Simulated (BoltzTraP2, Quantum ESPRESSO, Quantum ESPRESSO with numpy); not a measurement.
# Carriers in TlCl, part 2 of 2

Aim: where do the bands of TlCl have their extrema, how heavy are electrons and holes, and what Seebeck coefficient follows?

Quantum ESPRESSO 7.5; DFT LDA, scalar-relativistic, plane waves, GBRV ultrasoft pseudopotentials.

So far. Step 6 (Bands along a path): On this path the gap is direct, 1.54 eV, with the valence top at X and the conduction bottom at X. Step 7 (Curvature at the band edges): The refined gap is 1.540 eV, within a few meV of the value on the ground-state mesh. Spin–orbit coupling is left out, and with these heavy atoms it can move the edges and change the masses.

The database entry behind the starting cell differs from later determinations by our own check (0.1 to 0.3 % short, probably kX units), so it need not match the best structure at ambient conditions.

## 8. Transport from the interpolated bands (continued)

The density of states has structure finer than the step of the table below, so its rows give means over 0.1 eV, whole bins alone (the curve runs from -1.5 to 3.04 eV). Peaks (eV: height): -0.60: 2.92, 2.98: 0.907.

Density of states against energy, zero at the valence-band maximum; means over each step:

| energy (eV) | density of states (states/eV/cell) |
| --- | --- |
| -1.4 | 0.788 |
| -1.3 | 0.787 |
| -1.2 | 0.842 |
| -1.1 | 0.894 |
| -1.0 | 0.973 |
| -0.9 | 1.11 |
| -0.8 | 1.32 |
| -0.7 | 1.88 |
| -0.6 | 2.15 |
| -0.5 | 0.634 |
| -0.4 | 0.347 |
| -0.3 | 0.222 |
| -0.2 | 0.143 |
| -0.1 | 0.0794 |
| 0.0 | 0.0162 |
| 0.1 | 0 |
| 0.2 | 0 |
| 0.3 | 0 |
| 0.4 | 0 |
| 0.5 | 0 |
| 0.6 | 0 |
| 0.7 | 0 |
| 0.8 | 0 |
| 0.9 | 0 |
| 1.0 | 0 |
| 1.1 | 0 |
| 1.2 | 0 |
| 1.3 | 0 |
| 1.4 | 0 |
| 1.5 | 0.00110 |
| 1.6 | 0.0216 |
| 1.7 | 0.0414 |
| 1.8 | 0.0754 |
| 1.9 | 0.163 |
| 2.0 | 0.222 |
| 2.1 | 0.273 |
| 2.2 | 0.321 |
| 2.3 | 0.377 |
| 2.4 | 0.427 |
| 2.5 | 0.490 |
| 2.6 | 0.549 |
| 2.7 | 0.616 |
| 2.8 | 0.680 |
| 2.9 | 0.754 |

Settings: bands on 18×18×18 points, 1452 star functions (5 a point), sums on 105×105×105; no shift of the gap.

The thermal density-of-states mass of electrons, 0.41 mₑ, agrees with 0.41 mₑ from the curvature and the valley count.

## 9. The same bands in BoltzTraP2

BoltzTraP2 reads the same dense bands, as an independent check.

This step: DFT LDA, scalar-relativistic, plane waves, GBRV ultrasoft pseudopotentials; rigid bands, constant relaxation time (BoltzTraP2 26.3.1).

Command:

```sh
btp2 -vv -n 4 interpolate -m 10 -e -0.2 -E 0.2 x.save
btp2 -vv -n 4 integrate interpolation.bt2 200:900:200
```

Run time: 7.1 s. Hardware: 4 threads of Arm Neoverse V2, shared host; peak memory 0.66 GiB; 8.7 s of CPU time.

Resolved: 1.6 or more steps of the interpolation mesh to the thermal or Fermi wavevector, and some 400 points in the thermal shell; interpolated between the rows of .condtens and .halltens to the stated doping; x, y and z agree. Transport, by row, the first 40 of 48 rows:

| T (K) | doping (cm^-3, + holes) | mu - E_VBM (eV) | S x (uV/K) | sigma/tau x (1/(Ω m s)) | kappa_e/tau x (W/(m K s)) | R_H xyz, B along z (cm³/C) | resolved by the mesh |
| --- | --- | --- | --- | --- | --- | --- | --- |
| 200 | -1.00e21 | 2.038 | -16.3 | 8.97e19 | 4.15e14 | -0.00622 | no |
| 200 | -3.00e20 | 1.855 | -36.8 | 3.62e19 | 1.53e14 | -0.0182 | no |
| 200 | -1.00e20 | 1.718 | -34.4 | 1.36e19 | 6.06e13 | -0.0554 | no |
| 200 | -3.00e19 | 1.621 | -73.8 | 4.22e18 | 1.92e13 | -0.195 | no |
| 200 | -1.00e19 | 1.575 | -157.9 | 1.43e18 | 5.52e12 | -0.596 | no |
| 200 | -1.00e18 | 1.52 | -318 | 1.46e17 | 6.31e11 | -5.94 | no |
| 200 | 1.00e18 | 0.0371 | 391.6 | 8.79e16 | 3.30e11 | 5.4 | no |
| 200 | 1.00e19 | -0.0089 | 206 | 8.52e17 | 3.19e12 | 0.545 | no |
| 200 | 3.00e19 | -0.0407 | 123.9 | 2.48e18 | 9.97e12 | 0.18 | no |
| 200 | 1.00e20 | -0.0991 | 77 | 7.43e18 | 3.32e13 | 0.055 | no |
| 200 | 3.00e20 | -0.1912 | 44 | 1.96e19 | 8.69e13 | 0.0172 | no |
| 200 | 1.00e21 | -0.3626 | 25.2 | 4.36e19 | 2.49e14 | 0.00553 | yes |
| 400 | -1.00e21 | 2.035 | -37.8 | 8.74e19 | 8.22e14 | -0.0064 | yes |
| 400 | -3.00e20 | 1.844 | -62.1 | 3.31e19 | 3.14e14 | -0.02 | no |
| 400 | -1.00e20 | 1.71 | -81.1 | 1.28e19 | 1.20e14 | -0.0587 | no |
| 400 | -3.00e19 | 1.609 | -145.9 | 4.11e18 | 3.44e13 | -0.196 | no |
| 400 | -1.00e19 | 1.55 | -227.2 | 1.40e18 | 1.08e13 | -0.589 | no |
| 400 | -1.00e18 | 1.461 | -417.9 | 1.41e17 | 1.07e12 | -5.92 | no |
| 400 | 1.00e18 | 0.1119 | 488.9 | 7.90e16 | 5.85e11 | 5.53 | yes |
| 400 | 1.00e19 | 0.0284 | 294.4 | 7.80e17 | 5.87e12 | 0.554 | yes |
| 400 | 3.00e19 | -0.0181 | 207.5 | 2.28e18 | 1.77e13 | 0.185 | yes |
| 400 | 1.00e20 | -0.0866 | 126.7 | 7.12e18 | 5.81e13 | 0.0552 | no |
| 400 | 3.00e20 | -0.1837 | 70.9 | 1.86e19 | 1.64e14 | 0.0181 | yes |
| 400 | 1.00e21 | -0.355 | 42.5 | 4.61e19 | 4.67e14 | 0.00479 | yes |
| 600 | -1.00e21 | 2.029 | -57.1 | 8.64e19 | 1.21e15 | -0.00646 | yes |
| 600 | -3.00e20 | 1.83 | -90 | 3.19e19 | 4.64e14 | -0.0206 | yes |
| 600 | -1.00e20 | 1.694 | -125.1 | 1.23e19 | 1.76e14 | -0.0599 | no |
| 600 | -3.00e19 | 1.585 | -198.5 | 3.94e18 | 5.10e13 | -0.198 | yes |
| 600 | -1.00e19 | 1.513 | -283.4 | 1.34e18 | 1.66e13 | -0.593 | yes |
| 600 | -1.00e18 | 1.386 | -477.2 | 1.35e17 | 1.63e12 | -5.94 | yes |
| 600 | 1.00e18 | 0.2027 | 548.3 | 7.22e16 | 8.00e11 | 5.58 | yes |
| 600 | 1.00e19 | 0.0806 | 352.1 | 7.16e17 | 8.02e12 | 0.558 | yes |
| 600 | 3.00e19 | 0.0174 | 261.9 | 2.11e18 | 2.40e13 | 0.186 | yes |
| 600 | 1.00e20 | -0.0654 | 171.6 | 6.67e18 | 7.95e13 | 0.0555 | yes |
| 600 | 3.00e20 | -0.1704 | 105.6 | 1.77e19 | 2.34e14 | 0.0181 | yes |
| 600 | 1.00e21 | -0.3404 | 69.4 | 4.52e19 | 7.16e14 | 0.00464 | yes |
| 800 | -1.00e21 | 2.021 | -74.8 | 8.54e19 | 1.56e15 | -0.00648 | yes |
| 800 | -3.00e20 | 1.812 | -116.8 | 3.10e19 | 5.91e14 | -0.0209 | yes |
| 800 | -1.00e20 | 1.67 | -164.9 | 1.17e19 | 2.23e14 | -0.061 | no |
| 800 | -3.00e19 | 1.552 | -244.7 | 3.74e18 | 6.72e13 | -0.201 | yes |

Where its mesh resolves the carriers it lies within 1 µV/K of the own sums, in the mean over directions.

## 10. What came out

| Property | Result |
| --- | --- |
| gap | 1.540 eV, direct |
| valence-band maximum | X |
| conduction-band minimum | X |
| electron masses (mₑ) | 0.123, 0.248, 0.248 |
| electron valleys | 3 |
| hole masses (mₑ) | 0.168, 0.492, 0.492 |
| hole valleys | 3 |
| Seebeck coefficient at 300 K, n-type 1e19 cm⁻³ (x, y, z) | -191, -191, -191 µV/K |
| Seebeck coefficient at 300 K, p-type 1e19 cm⁻³ (x, y, z) | 258, 258, 258 µV/K |

**Reading.** TlCl has a direct gap of 1.54 eV at this level, from X to X, with conductivity masses of 0.19 mₑ (from the curvature) for electrons and 0.3 mₑ for holes. The conduction valley is anisotropic: its heaviest mass is 2.0 times its lightest. At 1e20 cm⁻³ and 300 K the power factor over τ is larger for holes, by a factor of 1.5; equal relaxation times are assumed, which favours heavy bands. BoltzTraP2 and the finer own interpolation differ by 0 µV/K in the median over 11 shared points, 1 at most. Between 1e17 and 1e18 cm⁻³ the Seebeck coefficient of holes falls by 198 µV/K, the (k/e) ln 10 = 198 µV/K a decade of a non-degenerate gas. The Lorenz number goes from 1.80 there (1.86 for one parabolic band at constant τ) to 2.43 at 1e21 cm⁻³, near the degenerate limit of 2.44, in 1e-8 V²/K². Semilocal functionals usually give gaps that are too small, and light masses that are too light along with them. Spin–orbit coupling is left out, which can shift and split bands of the heavier elements.

[Launcher and loader lines and one remark on files are left out of these logs.]

[Logs are printed without paths, hosts, clocks, repeated set-up lines and the standing remarks that a program may print on its own settings, such as how far it seeks lower states.]

[Hosts, paths, dates, database ids (printed as entryN), source tags and the programs' standing remarks are cut or masked in the printed files.]
